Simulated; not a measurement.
# Collinear magnetic orders of Li2EuGeS4

Wanted: the moments of Li2EuGeS4 and the energy of each order that was tried.

Method: PBEsol with U = 4.8 eV on Eu f; plane-wave spin-polarised DFT, collinear, default PAW files, self-consistent single point.

In doubt: couplings from runs with rigid moments are approximate, which bears on exchange couplings and what follows from them.

### Step 1. Set-up

Symmetry: I-42m, No. 121, tetragonal system. The conventional cell has a = 6.545 Å, b = 6.545 Å, c = 7.696 Å, α = 90.00°, β = 90.00°, γ = 90.00°. Li has 4 S at 2.46 Å nearest. Nearest to Eu lie 8 S at 3.08 to 3.16 Å. Nearest to Ge lie 4 S at 2.21 Å. Nearest to S lie 1 Ge at 2.21 Å and 2 Li at 2.46 Å and 2 Eu at 3.08 to 3.16 Å. Farther neighbours and most contacts between anions are not listed.

### Step 2. Run 1 (ferro +)

The first start has every moment pointing the same way.

File input.yaml:

```yaml
crystal:
  lattice:
    - [-3.27235, 3.27235, 3.848]
    - [3.27235, -3.27235, 3.848]
    - [3.27235, 3.27235, -3.848]
  atoms:
    - { symbol: Li, position: [0.75, 0.25, 0.5] }
    - { symbol: Li, position: [0.25, 0.75, 0.5] }
    - { symbol: Eu, position: [0.0, 0.0, 0.0], spin: 7.0 }
    - { symbol: Ge, position: [0.5, 0.5, 0.0] }
    - { symbol: S, position: [0.46722, 0.46722, 0.60724] }
    - { symbol: S, position: [0.53278, 0.14002, 0.0] }
    - { symbol: S, position: [0.85998, 0.85998, 0.39276] }
    - { symbol: S, position: [0.14002, 0.53278, 0.0] }
magnetization:
  spin_polarized: true
kpoints:
  mp_grid: { grid: [8, 8, 8] }
hamiltonian:
  xc: pbesol
  hubbard: { sites: [{ species: Eu, l: f, u_eff: 4.8 }] }
scf:
  occupations: { method: fermi_dirac, width: 0.1 }
  lower_state_search: "off"
checkpoint:
  write: ground.run
  compress: false
  write_wavefunctions: false
  write_every: 100000
```

Started as:

```console
> dft run input.yaml --threads 4 --pin off --max-ram 8192MiB --backend cpu --events-out ev --progress --plain --runs-dir out
```

Numbers of over 12 decimals in the logs are rounded to 6 here.

Output:

```text
Li: projections on atomic orbitals take those of the free atom 1s2 2s1, of charge +0.00 (hamiltonian.pseudopotentials.projection_atoms); the dataset's partial waves leave at most 8.9e-11 of an orbital's norm unspanned inside its sphere
Eu: projections on atomic orbitals take those of the free atom [Kr 4d10] 4f7 5s2 5p6 5d0 6s2, of charge +0.00 (hamiltonian.pseudopotentials.projection_atoms); the dataset's partial waves leave at most 1.0e-3 of an orbital's norm unspanned inside its sphere
Ge: projections on atomic orbitals take those of the free atom [Ar] 3d10 4s2 4p2, of charge +0.00 (hamiltonian.pseudopotentials.projection_atoms); the dataset's partial waves leave at most 1.2e-6 of an orbital's norm unspanned inside its sphere
S: projections on atomic orbitals take those of the free atom [Ne] 3s2 3p4, of charge +0.00 (hamiltonian.pseudopotentials.projection_atoms); the dataset's partial waves leave at most 1.6e-7 of an orbital's norm unspanned inside its sphere
Engine: dft, aarch64-unknown-linux-gnu
Pseudopotentials: kind: paw
Pseudopotential: Li, paw, valence charge 3, recommended cutoff 420 eV (normal), Li.paw
Pseudopotential: Eu, paw, valence charge 17, recommended cutoff 420 eV (normal), Eu.paw
Pseudopotential: Ge, paw, valence charge 14, recommended cutoff 420 eV (normal), Ge.paw
Pseudopotential: S, paw, valence charge 6, recommended cutoff 420 eV (normal), S.paw
Functional definition: PBEsol
  exchange = pbesol_x
  correlation = pbesol_c
Crystal: 8 atoms, lattice volume = 164.822 Å³
Basis set: ecut = 420 eV, 3213 PW (Γ)
Bands: 42, of which v1, the nominal top of the filled ones, is band 31 counted from 1 (30 counted from 0)
Symmetry: 8 space group operations
Space group: I-42m (ITA 121), of the structure as read, at distance tolerance 5.5e-5 Å
Magnetic group: BNS 121.327 (UNI 987), of the structure as read, at distance tolerance 5.5e-5 Å
k-points: 59 of 512 (time reversal used)
Non-local potential: Li, projectors of the file, l = 0: 3, l = 1: 2, l = 2: 1
Non-local potential: Eu, projectors of the file, l = 0: 3, l = 1: 2, l = 2: 2, l = 3: 3
Non-local potential: Ge, projectors of the file, l = 0: 2, l = 1: 2, l = 2: 3, l = 3: 1
Non-local potential: S, projectors of the file, l = 0: 2, l = 1: 2, l = 2: 2
PAW form: soft (Blöchl's): semilocal exchange-correlation on the pseudo side does not see the compensation charge
PAW frozen core: Eu, regenerated for the run's functional, and the local potential with it (the file was generated under x = pbe(κ = 0.804, μ = 0.219515), c = pbe(β = 0.066725))
PAW frozen core: Ge, regenerated for the run's functional, and the local potential with it (the file was generated under x = pbe(κ = 0.804, μ = 0.219515), c = pbe(β = 0.066725))
PAW frozen core: S, regenerated for the run's functional, and the local potential with it (the file was generated under x = pbe(κ = 0.804, μ = 0.219515), c = pbe(β = 0.066725))
PAW one-centre angular grid: Li, 110 points (default); XC on 64 Gauss nodes
PAW one-centre angular grid: Eu, 590 points (default); XC on 64 Gauss nodes
PAW one-centre angular grid: Ge, 590 points (default); XC on 64 Gauss nodes
PAW one-centre angular grid: S, 110 points (default); XC on 64 Gauss nodes
Initial density: superposition of atomic densities (chi_scale 0.1, normalization cell, long waves kept (reshape's long-wave potential 0.01 eV rms))
Starting moments: Σ|m| = 7 μB on 1 of 8 sites
Initial wavefunctions: pseudopotential atomic-orbital guess
Functional: x = pbesol(κ = 0.804, μ = 0.123457), c = pbesol(β = 0.046)
SCF iter   1: F=—  HF=-16873.166667 eV  |F-HF|=—  |Δ(HF+E_count)|=         —  Δρ=1.70e-1 (↑1.70e-1 ↓1.18e-1)  dr2=6.87e0  dr2_m=3.07e1  M=7.000 μB ∫|m|=7.432 μB  β_m=1.00  ethr=3.10e-3  ⟨swp⟩=7.3  Hψ=21498  notcnv=0
preconditioner: auto → Resta (q_TF=auto, 2.312 Å⁻¹)  ε∞=4.8  [insulator: Δε(μ)=1.868 eV  Ē_g=9.655 eV  σ=0.100 eV  W_gap=1.00  n_scr=42 (ndim 8)  ℏωp=18.7 eV  f_vac=0.000  D(μ)=0.00/eV (n_scr^D=0)  ε∞_Penn≈4.8]
spin=Collinear: Resta preconditioning applied to the charge; magnetization (m = ρ↑ − ρ↓) channel mixes plain (no charge-response kernel on spin).
SCF iter   2: F=—  HF=-16866.521892 eV  |F-HF|=—  |Δ(HF+E_count)|=    6.64e0  Δρ=3.67e-2 (↑3.67e-2 ↓1.61e-2)  dr2=2.20e0  dr2_m=7.16e-1  M=7.000 μB ∫|m|=7.228 μB  β_m=1.00  ethr=3.10e-3  ⟨swp⟩=3.7  Hψ=13721  notcnv=0  defer=92
SCF iter   3: F=—  HF=-16867.217745 eV  |F-HF|=—  |Δ(HF+E_count)|=   6.96e-1  Δρ=7.11e-3 (↑7.11e-3 ↓6.03e-3)  dr2=2.72e-1  dr2_m=3.77e-3  M=7.000 μB ∫|m|=7.161 μB  β_m=1.00  ethr=3.10e-3  ⟨swp⟩=3.7  Hψ=14133  notcnv=0  defer=409
SCF iter   4: F=—  HF=-16870.709543 eV  |F-HF|=—  |Δ(HF+E_count)|=    3.49e0  Δρ=2.72e-3 (↑2.01e-3 ↓2.72e-3)  dr2=3.39e-2  dr2_m=1.67e-3  M=7.000 μB ∫|m|=7.152 μB  β_m=1.00  ethr=4.46e-4  ⟨swp⟩=3.0  Hψ=9793  notcnv=0  defer=405
SCF iter   5: F=—  HF=-16872.189439 eV  |F-HF|=—  |Δ(HF+E_count)|=    1.48e0  Δρ=2.31e-3 (↑2.31e-3 ↓2.09e-3)  dr2=1.18e-2  dr2_m=4.01e-3  M=7.000 μB ∫|m|=7.138 μB  β_m=0.30  ethr=5.56e-5  ⟨swp⟩=2.4  Hψ=8998  notcnv=0  defer=405
Mixer restart at iter 5: flushing history
spin-set hold released at iteration 5 (site moments contracting): the magnetisation degrees of freedom join the quasi-Newton model from the next iteration; the mixer history was flushed
SCF iter   6: F=—  HF=-16872.774414 eV  |F-HF|=—  |Δ(HF+E_count)|=   5.85e-1  Δρ=2.21e-3 (↑2.10e-3 ↓2.21e-3)  dr2=6.48e-3  dr2_m=5.21e-3  M=7.000 μB ∫|m|=7.134 μB  β_m=0.64  ethr=1.93e-5  ⟨swp⟩=2.0  Hψ=7643  notcnv=0  defer=405
SCF iter   7: F=—  HF=-16873.397565 eV  |F-HF|=—  |Δ(HF+E_count)|=   6.23e-1  Δρ=1.63e-3 (↑1.63e-3 ↓7.70e-4)  dr2=1.46e-3  dr2_m=2.08e-3  M=7.000 μB ∫|m|=7.129 μB  β_m=0.79  ethr=1.06e-5  ⟨swp⟩=3.0  Hψ=10179  notcnv=0  defer=405
SCF iter   8: F=—  HF=-16873.399040 eV  |F-HF|=—  |Δ(HF+E_count)|=   1.47e-3  Δρ=5.51e-4 (↑5.51e-4 ↓3.29e-4)  dr2=1.01e-3  dr2_m=4.69e-5  M=7.000 μB ∫|m|=7.133 μB  β_m=0.67  ethr=2.39e-6  ⟨swp⟩=2.0  Hψ=7992  notcnv=0  defer=406
SCF iter   9: F=—  HF=-16873.398599 eV  |F-HF|=—  |Δ(HF+E_count)|=   4.41e-4  Δρ=2.15e-4 (↑2.15e-4 ↓1.12e-4)  dr2=7.67e-5  dr2_m=3.16e-5  M=7.000 μB ∫|m|=7.131 μB  β_m=0.71  ethr=1.65e-6  ⟨swp⟩=2.0  Hψ=7616  notcnv=0  defer=405
SCF iter  10: F=—  HF=-16873.398715 eV  |F-HF|=—  |Δ(HF+E_count)|=   1.16e-4  Δρ=3.43e-5 (↑3.36e-5 ↓3.43e-5)  dr2=1.42e-5  dr2_m=1.43e-7  M=7.000 μB ∫|m|=7.132 μB  β_m=0.86  ethr=1.26e-7  ⟨swp⟩=2.0  Hψ=7471  notcnv=0  defer=404
SCF iter  11: F=—  HF=-16873.398728 eV  |F-HF|=—  |Δ(HF+E_count)|=   1.22e-5  Δρ=5.63e-6 (↑3.88e-6 ↓5.63e-6)  dr2=2.33e-7  dr2_m=1.01e-8  M=7.000 μB ∫|m|=7.132 μB  β_m=0.93  ethr=2.33e-8  ⟨swp⟩=2.0  Hψ=5878  notcnv=0  defer=404
iter 12 met the thresholds in force, and the SCF goes on: an eigenvalue changes by 1.16 meV, over its tolerance of 0.50 meV (output.eigenvalues, Limitations)
SCF iter  12: F=-16873.398728 eV  HF=-16873.398728 eV  |F-HF|=3.03e-8  |Δ(HF+E_count)|=   1.76e-7  Δρ=1.81e-6 (↑1.73e-6 ↓1.81e-6)  dr2=2.51e-8  dr2_m=3.22e-10  M=7.000 μB ∫|m|=7.132 μB  β_m=0.88  ethr=1.64e-10  ⟨swp⟩=15.7  Hψ=24662  notcnv=0
SCF iter  13: F=-16873.398728 eV  HF=-16873.398728 eV  |F-HF|=1.10e-8  |Δ(HF+E_count)|=   3.98e-9  Δρ=9.11e-7 (↑8.98e-7 ↓9.11e-7)  dr2=6.46e-9  dr2_m=1.65e-11  M=7.000 μB ∫|m|=7.132 μB  ethr=4.12e-11  ⟨swp⟩=1.0  Hψ=12846  notcnv=0
SCF 1 converged in 13 iterations: F = -16873.398728 eV  dr2 = 6.46e-9
  greatest PAW one-centre occupation: 1.000 electrons in one spin orbital (limit 2), on the Eu atom at site 2 (counted from 0), in its partial waves of l = 0
SCF converged after 13 iterations
an eigenvalue changed by more than its tolerance at an iteration that met the thresholds in force, so the SCF went on 1 time: the last check found none over its tolerance
Magnetization: 7.0000 μB (34.0000 up, 27.0000 down)
Absolute magnetization: 7.1317 μB (∫|ρ↑−ρ↓|, with the PAW one-centre terms)
Spin contamination: 0.0080 ħ² per cell (⟨S²⟩ above its minimum at these occupations)
Per-site moments (μB) at R_I (Å): [(0.000613257, 1.013993), (0.000613257, 1.013993), (6.885459, 1.270232), (0.00246631, 0.912080), (-0.012331, 0.912080), (-0.012331, 0.912080), (-0.012331, 0.912080), (-0.012331, 0.912080)]
Free energy (F): -16873.398728 eV
Harris-Foulkes:  -16873.398728 eV  (|F-HF|=1.10e-8)
Internal energy: -16873.398684 eV  (E = F + TS)
E sigma→0 (E₀):  -16873.398706 eV
Entropy (-TS):   -0.000044 eV (-0.005 meV/atom)
Fermi energy:    6.913758 eV
--- Per-component energies (eV) ---
  E_band       = -409.357272
  E_kinetic    = 933.135048
  E_local      = -5889.275623  (includes V_loc(G=0)·N_el)
  E_nonlocal   = 955.720991
  E_hartree    = 2421.698459
  E_xc         = -656.775547
  E_vxc        = -644.445060  (∫ρ·V_xc dr)
  E_hubbard    = 0.085824  (on-site DFT+U / exact-exchange correction)
  E_vhub       = -16.610373  (the Hubbard potential's part of the band-sum identity)
  E_paw        = -10649.734634  (= ΣΔE_a)
  E_vpaw       = -591.282865  (= ΣTr[D̂ρ^β])
  E_aug_tail   = 0.000291  (compensation charges beyond the density's cutoff)
  E_ewald      = -3990.006058
  E_core_change = 1.752565  (= ΣΔE_core)
  E_smearing   = -0.000044  (= −TS)
  E_closure    = -0.000000  (closes the sum)
  Σ components = -16873.398728   (vs F -16873.398728, Δ=0.00e0)
Occupation matrices written to <dir>
```

It took 26 s on 4 threads of Arm Neoverse V2, shared host; peak memory 1 GiB.

Reading the cycles: dr2 is the Hartree energy of the density residual (eV), the measure of convergence; HF is the Harris–Foulkes estimate of the energy, which meets the free energy F at convergence.

Site moment by atom:

| atom | site moment (μB) |
| --- | --- |
| Li1 | 0.00 |
| Li2 | 0.00 |
| Eu3 | 6.89 |
| Ge4 | 0.00 |
| S5 | -0.01 |
| S6 | -0.01 |
| S7 | -0.01 |
| S8 | -0.01 |

The run ends ferromagnetic, with moments up to 6.89 μB.

### Step 3. Start 2: antiferro q=(0,0,1/2) +−

Wavevectors q are in fractions of the reciprocal vectors of the first cell as typed.

Now an order with opposed moments, at the same cutoff and smearing.

The cell is doubled to 16 atoms to hold this order.

input.yaml, the sections that differ from step 2:

```yaml
crystal:
  lattice:
    - [-3.27235, 3.27235, 3.848]
    - [3.27235, -3.27235, 3.848]
    - [6.5447, 6.5447, -7.696]
  atoms:
    - { symbol: Li, position: [0.75, 0.25, 0.25] }
    - { symbol: Li, position: [0.75, 0.25, 0.75] }
    - { symbol: Li, position: [0.25, 0.75, 0.25] }
    - { symbol: Li, position: [0.25, 0.75, 0.75] }
    - { symbol: Eu, position: [0.0, 0.0, 0.0], spin: 7.0 }
    - { symbol: Eu, position: [0.0, 0.0, 0.5], spin: -7.0 }
    - { symbol: Ge, position: [0.5, 0.5, 0.0] }
    - { symbol: Ge, position: [0.5, 0.5, 0.5] }
    - { symbol: S, position: [0.46722, 0.46722, 0.30362] }
    - { symbol: S, position: [0.46722, 0.46722, 0.80362] }
    - { symbol: S, position: [0.53278, 0.14002, 0.0] }
    - { symbol: S, position: [0.53278, 0.14002, 0.5] }
    - { symbol: S, position: [0.85998, 0.85998, 0.19638] }
    - { symbol: S, position: [0.85998, 0.85998, 0.69638] }
    - { symbol: S, position: [0.14002, 0.53278, 0.0] }
    - { symbol: S, position: [0.14002, 0.53278, 0.5] }
kpoints:
  mp_grid: { grid: [8, 8, 4] }
# magnetization, hamiltonian, scf, checkpoint: as in step 2
```

Output:

```text
[...]
Crystal: 16 atoms, lattice volume = 329.644 Å³
Basis set: ecut = 420 eV, 6437 PW (Γ)
Bands: 84, of which v1, the nominal top of the filled ones, is band 61 counted from 1 (60 counted from 0)
Symmetry: 4 space group operations
[...]
k-points: 55 of 256 (time reversal used)
[...]
Starting moments: Σ|m| = 14 μB on 2 of 16 sites
Starting magnetic order: antiferromagnet; a translation exchanges its spin sublattices: spin-degenerate at every k-point
[...]
the translation (0, 0, 0.5) carries every atom to within crystal.symmetry.tolerance of an atom of its element with the starting moment reversed, but both spin channels are solved: the dense FFT box has an odd point count along it
SCF iter   1: F=—  HF=-33746.365938 eV  |F-HF|=—  |Δ(HF+E_count)|=         —  Δρ=1.46e-1 (↑1.46e-1 ↓1.46e-1)  dr2=1.38e1  dr2_m=6.15e1  M=-0.000 μB ∫|m|=14.831 μB  β_m=1.00  ethr=3.10e-3  ⟨swp⟩=7.0  Hψ=40916  notcnv=0  defer=2
[...]
SCF iter  13: F=-33746.798288 eV  HF=-33746.798288 eV  |F-HF|=3.54e-9  |Δ(HF+E_count)|=   1.41e-7  Δρ=1.15e-6 (↑1.15e-6 ↓1.00e-6)  dr2=2.19e-8  dr2_m=1.01e-9  M=0.000 μB ∫|m|=14.260 μB  ethr=8.20e-11  ⟨swp⟩=3.4  Hψ=21397  notcnv=0
SCF 1 converged in 13 iterations: F = -33746.798288 eV  dr2 = 2.19e-8
[...]
SCF converged after 13 iterations
Magnetization: 0.0000 μB (61.0000 up, 61.0000 down)
Absolute magnetization: 14.2596 μB (∫|ρ↑−ρ↓|, with the PAW one-centre terms)
[...]
Per-site moments (μB) at R_I (Å): [(-1.1042307468258354e-8, 1.013993), (-1.1042307569161477e-8, 1.013993), (-1.104230794602485e-8, 1.013993), (-1.1042307367435105e-8, 1.013993), (6.887225, 1.270232), (-6.887221, 1.270232), (0.000724013, 0.912080), (-0.000724168, 0.912080), (-0.00168956, 0.912080), (0.00168934, 0.912080), (-0.012824, 0.912080), (0.012824, 0.912080), (0.00168934, 0.912080), (-0.00168956, 0.912080), (-0.012824, 0.912080), (0.012824, 0.912080)]
Free energy (F): -33746.798288 eV
[...]
Internal energy: -33746.798205 eV  (E = F + TS)
E sigma→0 (E₀):  -33746.798246 eV
Entropy (-TS):   -0.000083 eV (-0.005 meV/atom)
Fermi energy:    6.915253 eV
[...]
Occupation matrices written to <dir>
```

Elapsed: 87 s, on 4 threads; peak memory 2.8 GiB; 5.8 min of CPU time.

Site moment by atom:

| atom | site moment (μB) |
| --- | --- |
| Li1 | 0.00 |
| Li2 | 0.00 |
| Li3 | 0.00 |
| Li4 | 0.00 |
| Eu5 | 6.89 |
| Eu6 | -6.89 |
| Ge7 | 0.00 |
| Ge8 | 0.00 |
| S9 | 0.00 |
| S10 | 0.00 |
| S11 | -0.01 |
| S12 | 0.01 |
| S13 | 0.00 |
| S14 | 0.00 |
| S15 | -0.01 |
| S16 | 0.01 |

The run ends antiferromagnetic, with moments up to 6.89 μB, 0.0520 meV an atom below the first run in free energy.

### Step 4. Order 3, typed as antiferro q=(1/2,1/2,1/2) +−

The density is converged from the given moments; the state reached depends on that start.

This order needs a doubled cell of 16 atoms.

This run holds the same structure in another cell (a 6.019 → 12.037 Å, b 6.019 → 7.696 Å, c 12.037 → 6.545 Å, α 114.1 → 90.0°, β 114.1 → 57.1°, γ 100.5 → 50.3°).

input.yaml, the sections that differ from step 3:

```yaml
crystal:
  lattice:
    - [-6.5447, 6.5447, 7.696]
    - [0.0, 0.0, 7.696]
    - [0.0, 6.5447, 0.0]
  atoms:
    - { symbol: Li, position: [0.0, 0.25, 0.5] }
    - { symbol: Li, position: [0.5, 0.25, 0.5] }
    - { symbol: Li, position: [0.5, 0.75, 0.5] }
    - { symbol: Li, position: [0.0, 0.75, 0.5] }
    - { symbol: Eu, position: [0.0, 0.0, 0.0], spin: 7.0 }
    - { symbol: Eu, position: [0.5, 0.0, 0.0], spin: -7.0 }
    - { symbol: Ge, position: [0.0, 0.5, 0.0] }
    - { symbol: Ge, position: [0.5, 0.5, 0.0] }
    - { symbol: S, position: [0.69638, 0.46722, 0.60724] }
    - { symbol: S, position: [0.19638, 0.46722, 0.60724] }
    - { symbol: S, position: [0.19638, 0.14002, 0.0] }
    - { symbol: S, position: [0.69638, 0.14002, 0.0] }
    - { symbol: S, position: [0.80362, 0.85998, 0.39276] }
    - { symbol: S, position: [0.30362, 0.85998, 0.39276] }
    - { symbol: S, position: [0.80362, 0.53278, 0.0] }
    - { symbol: S, position: [0.30362, 0.53278, 0.0] }
kpoints:
  mp_grid: { grid: [4, 8, 8] }
# magnetization, hamiltonian, scf, checkpoint: as in step 3
```

Output:

```text
[...]
Crystal: 16 atoms, lattice volume = 329.644 Å³
Basis set: ecut = 420 eV, 6437 PW (Γ)
Bands: 84, of which v1, the nominal top of the filled ones, is band 61 counted from 1 (60 counted from 0)
[... 1 set-up line as in the run before ...]
[...]
k-points: 39 of 256 (time reversal used)
[...]
Starting moments: Σ|m| = 14 μB on 2 of 16 sites
[...]
Free energy (F): -33746.799055 eV
[...]
Internal energy: -33746.798974 eV  (E = F + TS)
E sigma→0 (E₀):  -33746.799015 eV
Entropy (-TS):   -0.000081 eV (-0.005 meV/atom)
Fermi energy:    6.914888 eV
[...]
Occupation matrices written to <dir>
[key lines of the parts left out:]
SCF converged after 13 iterations
Magnetization: -0.0000 μB (61.0000 up, 61.0000 down)
```

Wall time 70 s (4 threads); peak memory 2.3 GiB; 4.6 min of CPU time.

Site moment by atom:

| atom | site moment (μB) |
| --- | --- |
| Li1 | 0.00 |
| Li2 | 0.00 |
| Li3 | 0.00 |
| Li4 | 0.00 |
| Eu5 | 6.89 |
| Eu6 | -6.89 |
| Ge7 | 0.00 |
| Ge8 | 0.00 |
| S9 | 0.00 |
| S10 | 0.00 |
| S11 | 0.00 |
| S12 | 0.00 |
| S13 | 0.00 |
| S14 | 0.00 |
| S15 | 0.00 |
| S16 | 0.00 |

The run ends antiferromagnetic, with moments up to 6.89 μB, 0.1000 meV an atom below the first run in free energy.

### Step 5. Ranking

Lowest of the starts tried; no proof of the ground state. Ranking, by row:

| typed order | final state | order kept | energy over the lowest (meV an atom) | energy (meV a magnetic atom) | largest moment (μB) | net moment (μB a cell) | atoms |
| --- | --- | --- | --- | --- | --- | --- | --- |
| antiferro q=(1/2,1/2,1/2) +- | antiferromagnetic | yes | 0 | 0 | 6.889 | 0 | 16 |
| antiferro q=(0,0,1/2) +- | antiferromagnetic | yes | 0.048 | 0.384 | 6.887 | 0 | 16 |
| ferro + | ferromagnetic | yes | 0.1 | 0.8 | 6.885 | 7 | 8 |

### Step 6. Check by the couplings

Couplings from a run on the lowest state (rigid moments), the nearest shells, then any above a tenth of the largest J:

| pair | distance (Å) | mean J (meV) | range within the shell (meV) |
| --- | --- | --- | --- |
| Eu–Eu | 6.02 | -0.0485 | 0 |
| Eu–Eu | 6.54 | -0.00316 | 0 |
| Eu–Eu | 7.70 | 0.00118 | 0 |
| Eu–Eu | 9.26 | -0.00416 | 0 |

With E = −Σ J e·e over ordered pairs, summed pair by pair out to 10.10 Å, the orders cost (meV a magnetic atom):

| typed order | self-consistent | from the couplings |
| --- | --- | --- |
| antiferro q=(1/2,1/2,1/2) +- | 0.0 | 0.0 |
| antiferro q=(0,0,1/2) +- | 0.4 | 0.4 |
| ferro + | 0.8 | 0.8 |

### Step 7. Results

- lowest state found: antiferromagnetic (typed antiferro q=(1/2,1/2,1/2) +−)
- largest site moment in that state: 6.89 μB
- net moment a cell in that state: 0 μB
- next state: antiferromagnetic, 0.384 meV a magnetic atom higher

**Reading.** Of the runs that finished, the antiferromagnetic state from the start «antiferro q=(1/2,1/2,1/2) +−» lies lowest, with moments up to 6.89 μB, 0.38 meV a magnetic atom below the next, another antiferromagnetic state. The two lowest states lie so close that the mesh, the functional or spin–orbit coupling could swap them. The moments on Eu change by no more than 1 % between the orders, so they keep their size. The couplings rank the orders as the self-consistent runs do; the largest miss is 0.0231 meV, on an order at 0.800 meV.

What this leaves open: Only 3 distinct collinear end states were compared; further patterns, canted and longer-period orders are not in the ranking. The cell is a database entry; whether it is the phase that this substance takes at low temperature was not checked, so the results belong to this structure alone. The program's own search for lower states was off in the run that this rests on. The 4f shell is half filled, so it carries no orbital moment to first order.

[Logs and program files are shortened in this print: banners, set-up blocks, solver, clock and traceback lines can be left out without a mark of their own.]

[Logs are printed without paths, hosts, clocks, repeated set-up lines and the standing remarks that a program may print on its own settings, such as how far it seeks lower states.]

[Hosts, paths, dates, database ids (printed as entryN), source tags and the programs' standing remarks are cut or masked in the printed files.]

[Where a cell is said to come from a database of computed structures, the database is the Materials Project.]
